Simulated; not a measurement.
# Charge state +1 of Ta_i (6-fold void) in KTaO3 (Pm-3m), part 2 of 2

Wanted: the geometry of Ta_i (6-fold void) at charge +1 in KTaO3 (Pm-3m), and the states that it brings. We take a cell of 40 host atoms with 1 Ta put in.

Plane-wave PAW DFT, LDA; relaxation and single points of a defect supercell at fixed charge in a uniform background.

So far: Starting point; Geometry, LDA.

## (3) Levels and charges at this geometry

Level of this step: plane-wave PAW DFT, LDA; single point of a charged defect supercell on the structure relaxed with LDA.

Defect states can disperse in a cell of this size, so the energy is taken again at a 2×2×2 shifted mesh, on the relaxed structure. This run also reports how far each state near the gap is spread.

The sampling is now a 2×2×2 shifted mesh.

The input, qp1.point/input.yaml:

```yaml
crystal:
  checkpoint: "../qp1.relax.run"
  host: checkpoint
total_charge: 1
basis:
  ecutwfc: 420
  xc_grid: 2
hamiltonian:
  xc: lda
kpoints:
  mp_grid: { grid: [2, 2, 2], shift: [0.5, 0.5, 0.5] }
scf:
  occupations: { method: fermi_dirac, width: 0.01 }
  max_iter: 100
output:
  forces: true
  eigenvalues: true
  charged_corrections:
    epsilon: 5.45
    static_epsilon: 231.95
    defect_position: [0.25, 0.25, 1.0]
  eigenstates: { localisation: true }
  populations: true
  band_densities: [{ bands: [v1, v1] }, { bands: [c1, c1] }]
  write_density: true
  write_potential: true
  volumetric_format: npy
checkpoint:
  write: "../qp1.point.run"
  compress: false
  write_wavefunctions: false
  write_every: 100000
```

The run is started by

```console
> dft run input.yaml --threads 4 --pin off --max-ram 6594MiB --backend cpu --events-out ev --progress --plain --runs-dir out
```

Numbers of over 12 decimals in the logs are rounded to 6 here.

Output:

```text
[...]
crystal.checkpoint: the structure is that of <dir>, a `relax` run, at its step 18: its result, under lda at a charge of 1 e; 41 atoms read, 0 with a starting moment; no density is read with it (checkpoint.read); crystal.structure_sha256 for this input is
[...]
Crystal: 41 atoms, lattice volume = 493.780 Å³
Basis set: ecut = 420 eV, 9771 PW (Γ), exchange–correlation on 108×108×108 points (8 copies of the dense FFT grid, shifted against one another)
Bands: 207, of which v1, the nominal top of the filled ones, is band 166 counted from 1 (165 counted from 0)
Symmetry: 1 space group operations
[...]
k-points: 4 of 8 (time reversal used)
[...]
SCF iter   1: F=—  HF=-112496.721741 eV  |F-HF|=—  |Δ(HF+E_count)|=         —  Δρ=2.02e-2  dr2=2.32e0  ethr=1.77e-3  ⟨swp⟩=6.0  Hψ=3436  notcnv=0  defer=29
[...]
SCF iter  10: F=-112496.108384 eV  HF=-112496.108384 eV  |F-HF|=3.65e-8  |Δ(HF+E_count)|=   1.71e-7  Δρ=4.11e-6  dr2=8.39e-8  ethr=3.01e-11  ⟨swp⟩=16.5  Hψ=7136  notcnv=0
SCF 1 converged in 10 iterations: F = -112496.108384 eV  dr2 = 8.39e-8
[...]
SCF converged after 10 iterations
Free energy (F): -112496.108384 eV
[...]
Internal energy: -112496.108311 eV  (E = F + TS)
E sigma→0 (E₀):  -112496.108347 eV
Entropy (-TS):   -0.000073 eV (-0.002 meV/atom)
Fermi energy:    11.968145 eV
[...]
--- Forces (eV/Å), atoms counted from 1 ---
  atom   1  K      0.03103166     0.04651852     0.03603927
  atom   2  Ta     0.16214662     0.15501188    -0.03411681
  atom   3  O     -0.12619189     0.16377813    -0.05532571
  [... 1 atom left out ...]
  atom   5  O      0.14996102    -0.06755581    -0.02224555
  atom   6  K     -0.03139508    -0.04686176    -0.03660056
  [... 5 atoms left out ...]
  atom  12  Ta     0.08881136    -0.08739240     0.02857954
  [... 2 atoms left out ...]
  atom  15  O     -0.15235962     0.07201039     0.02164204
  [... 6 atoms left out ...]
  atom  22  Ta    -0.09315210     0.09150809    -0.02752471
  atom  23  O      0.12874564    -0.16526628     0.05508345
  [... 8 atoms left out ...]
  atom  32  Ta    -0.16360771    -0.15322791     0.03688948
  [... 8 atoms left out ...]
  atom  41  Ta     0.00030950     0.00005962     0.00039149
  max |Σ_I F_I| component: 1.58e-6 eV/Å
--- Charged-cell corrections in eV (Makov–Payne, q = +1.000 e, ε = 5.450 of the electrons, 231.950 with the ions) ---
[...]
E_corr1          = +0.474226  (monopole, q²α_M/2εL)
  F Makov-Payne    = n/a  (the rows are of the electrons' constant alone; dft place-levels tells what screens the charge)
[...]
--- Band table (eV) ---
[...]
[... further k-points left out ...]
--- Löwdin populations: 41 sites ---
  site symbol       q [e]
     0      K      8.0925
     1     Ta     11.5047
     2      O      6.6237
  [... 1 atom left out ...]
     4      O      6.6521
     5      K      8.0925
  [... 5 atoms left out ...]
    11     Ta     11.5390
  [... 2 atoms left out ...]
    14      O      6.6522
  [... 6 atoms left out ...]
    21     Ta     11.5385
    22      O      6.6240
  [... 8 atoms left out ...]
    31     Ta     11.5040
  [... 8 atoms left out ...]
    40     Ta     12.2418
  spilling = 0.005302 (of n_electrons = 332.000000)
--- Band densities, each state counted as filled ---
  window                                       electrons  max residual (eV)  cut levels
  bands: [v1, v1]                               2.000000             3.1e-9           0
  bands: [c1, c1]                               2.000000             8.1e-5           0
```

Run time: 27 s. Hardware: 4 threads of Intel Xeon Platinum 8488C (Sapphire Rapids), shared host; peak memory 2.1 GiB; 1.7 min of CPU time.

The column dr2 measures how far the density is from self-consistency, as an energy; F and HF (Harris–Foulkes) agree once it is small.

Under LDA at a 2×2×2 shifted mesh the largest force component on this structure is 0.17 eV/Å, so it isn't at rest in these settings.

From eigenstates.tsv, first k-point; energies on the run's zero. The participation number counts the atoms that a state is spread over, of 41; bands count from 0.

```tsv
spin	band	energy (eV)	occupation	participation	largest share on	share
both	160	9.265	2.00	10.2	O30	0.12
both	161	9.321	2.00	16.2	O8	0.08
both	162	9.382	2.00	17.4	O9	0.08
both	163	9.384	2.00	19.7	O34	0.08
both	164	11.204	2.00	8.8	Ta41	0.25
both	165	11.886	2.00	5.3	Ta41	0.41
both	166	12.062	0.00	5.0	Ta41	0.42
both	167	12.211	0.00	2.7	Ta41	0.56
both	168	12.745	0.00	11.3	Ta7	0.14
both	169	12.852	0.00	18.8	Ta27	0.09
both	170	12.928	0.00	18.6	Ta7	0.08
```

Under LDA at the first k-point of a 2×2×2 shifted mesh, the highest filled state is spread over 5 of 41 atoms, and the lowest empty one, 0.18 eV above it, is spread over 5 of 41 atoms.

Löwdin populations of the atoms near the centre, and their excess over far atoms of the same element, which can also hold differences between inequivalent host sites (the log counts sites from 0):

```tsv
atom	distance from the centre (Å)	electrons	excess
Ta41	0.00	12.242	0.822
O23	2.01	6.624	-0.090
O3	2.02	6.624	-0.091
O5	2.13	6.652	-0.062
O15	2.14	6.652	-0.062
K1	2.41	8.092	-0.111
K6	2.41	8.092	-0.111
Ta22	2.76	11.538	0.119
```

Smooth density of the highest filled band in the ac plane at fractional y = 0.250, through the centre, with atoms of K and O and Ta within 0.45 Å of it.

Ten steps, logarithmic in the rise over the least value, from '_' (0.000 Å⁻³) to '@' (0.075 Å⁻³), each cell a mean:
```
%%----##@@@@@@%%++::**%%**::__________..==##
++::++%%@@%%%%%%**::==**++::..________..--++
....==**##==**##++::..----::..________..::::
__..--====::==++==::__......____________..__
____::--::..::--::..________________________
________..--::..____________________________
________--++++::____________________________
______..--++++--..__________________________
....__....::::::..__......________________..
==::______________..--==::______________..--
==::______________..--==::______________..--
==::______________..--==::______________..--
::..__......__..____::::..________________::
______::====--::..__________________________
______::==++==::____________________________
________::==--______________________________
____..::::::::::....________________________
____::====..::==--::________________________
....==++**--++**++--__......__________....::
==..==##%%**##%%**--::==--::..________..--++
##--==##@@@@@@@@**::++##++::__________..==##
##::..--##@@@@**--..++##==..____________::**
```
Columns run along a (7.9 Å), rows up along c (7.9 Å). Atoms in or near the plane, at fractional coordinates: K at (0.25, 0.30), O at (0.99, 0.00), K at (0.25, 0.69), O at (0.00, 0.50), K at (0.75, 0.25), O at (0.50, 0.00), K at (0.75, 0.75), O at (0.50, 0.50), Ta at (0.25, 0.00).

Smooth density of the lowest empty band in the ac plane at fractional y = 0.250, through the centre, with atoms of K and O and Ta within 0.45 Å of it.

Ten steps, logarithmic in the rise over the least value, from '0' (0.00 Å⁻³) to '9' (0.43 Å⁻³), each cell a mean:
```
8337978862685200000147
5258977862465210000245
1157865652133210000123
0145632431011100000011
0023312321000000000000
0000122100000000000000
0002333200000000000000
0002334310000000000000
0001113210000000000000
0000001100000000000000
1100000000211000000001
1100000000110000000000
0001210000000000000000
0002432210000000000000
0002434310000000000000
0000223200000000000000
0012211211000000000000
0023314542000000000000
1035526763012100000122
4147758973244210000135
7348979972576310000147
7225767631575100000026
```
Columns run along a (7.9 Å), rows up along c (7.9 Å). Atoms in or near the plane, at fractional coordinates: K at (0.25, 0.30), O at (0.99, 0.00), K at (0.25, 0.69), O at (0.00, 0.50), K at (0.75, 0.25), O at (0.50, 0.00), K at (0.75, 0.75), O at (0.50, 0.50), Ta at (0.25, 0.00).

Electrostatic potential energy in the ac plane at fractional y = 0.250, through the centre, with atoms of K and O and Ta within 0.45 Å of it. With pseudopotentials it is smooth inside the atoms' cores, unlike the true potential.

Ten even steps from '_' (-41 eV) to '@' (15 eV), each cell a mean:
```
..==##==______::****::__--%%@@@@@@@@@@@@##::
**%%%%**--..::++##%%##++##@@@@@@@@@@@@@@@@##
@@@@@@%%**++**##%%@@@@@@@@@@@@%%##%%@@@@@@@@
@@@@@@%%######%%@@@@@@@@@@@@%%++--==##@@@@@@
@@@@@@%%**====##%%@@@@@@@@@@**::__..==%%@@@@
@@@@@@**--__..==%%@@@@@@@@@@**::____--##@@@@
@@@@@@**..____--##@@@@@@@@@@##==::::++%%@@@@
@@@@@@##--....==%%@@@@@@@@@@@@##****%%@@@@@@
%%@@@@%%**++++##@@@@@@%%@@@@@@@@@@@@@@@@@@@@
--**@@@@%%%%%%@@@@%%==--**@@@@@@@@@@@@@@%%==
__--%%@@@@@@@@@@@@**..__--%%@@@@@@@@@@@@**..
..==%%@@@@@@@@@@@@##::..==@@@@@@@@@@@@@@##::
**%%@@@@##**##%%@@@@##**%%@@@@@@@@@@@@@@@@##
@@@@@@##==::--**%%@@@@@@@@@@@@%%##%%@@@@@@@@
@@@@%%**::____==%%@@@@@@@@@@%%++--==##@@@@@@
@@@@%%**..____==%%@@@@@@@@@@**::__..==%%@@@@
@@@@@@##==::--**%%@@@@@@@@@@**::____--%%@@@@
@@@@@@%%##****%%@@@@@@@@@@@@##==::::++%%@@@@
@@@@@@%%##**####%%@@@@@@@@@@%%##****%%@@@@@@
%%@@%%##++--==**%%@@@@%%@@@@@@@@@@@@@@@@@@%%
::**%%++..____--##%%==--**@@@@@@@@@@@@@@##--
__--##==______..****..__::%%@@@@@@@@@@@@++__
```
Columns run along a (7.9 Å; values clipped at the 3rd and 97th percentile), rows up along c (7.9 Å). Atoms in or near the plane, at fractional coordinates: K at (0.25, 0.30), O at (0.99, 0.00), K at (0.25, 0.69), O at (0.00, 0.50), K at (0.75, 0.25), O at (0.50, 0.00), K at (0.75, 0.75), O at (0.50, 0.50), Ta at (0.25, 0.00).

## (4) Summary of results

```json
{
  "charge": "+1",
  "total moment": "none, the run has no spin polarisation",
  "energy gained in the first finished relaxation of this state as set up": "5.31 eV, from the start as set up",
  "largest displacement from the places given at the start": "0.44 Å",
  "neighbours of Ta41": "O 2.02, O 2.02, O 2.13, O 2.13, K 2.41, K 2.41 Å",
  "highest filled state at the first k-point": "spread over 5 of 41 atoms",
  "lowest empty state at the first k-point": "0.18 eV above it, spread over 5 of 41 atoms"
}
```

What this shows: At charge +1 the cell relaxes by 5.31 eV from its start (a figure that depends in part on that start) in its first finished relaxation; after the last one (LDA) atoms stand up to 0.44 Å from the places given at the start; at the first k-point the highest filled state is spread over 5 of 41 atoms and the lowest empty one lies 0.18 eV above it. The energy fell by 5.306 eV from the randomly displaced start; against the sites as typed, K6 ends farthest off, by 0.44 Å, once the mean shift is taken out. Filled and empty levels lie under 1 eV apart, and no spin-polarised run was made, so a triplet could lie lower. Limits: the images are only 7.9 Å apart; the static dielectric constant is over ten times the electronic one, which points to a soft mode and may be far too large; LDA makes the gap too small and tends to spread out bound carriers; spin–orbit coupling, which can matter with heavy atoms, is left out; force components of up to 0.17 eV/Å remain in a run at the final settings.

[Logs are printed without paths, hosts, clocks, repeated set-up lines and the standing remarks that a program may print on its own settings, such as how far it seeks lower states.]

[Hosts, paths, dates, database ids (printed as entryN), source tags and the programs' standing remarks are cut or masked in the printed files.]

[A defect's name tells the site on which it was built; relaxed atoms can leave that site.]

[For some hosts the program warned that the k-mesh of the response run may be too coarse for force constants and the static dielectric constant; such warnings are not shown here.]
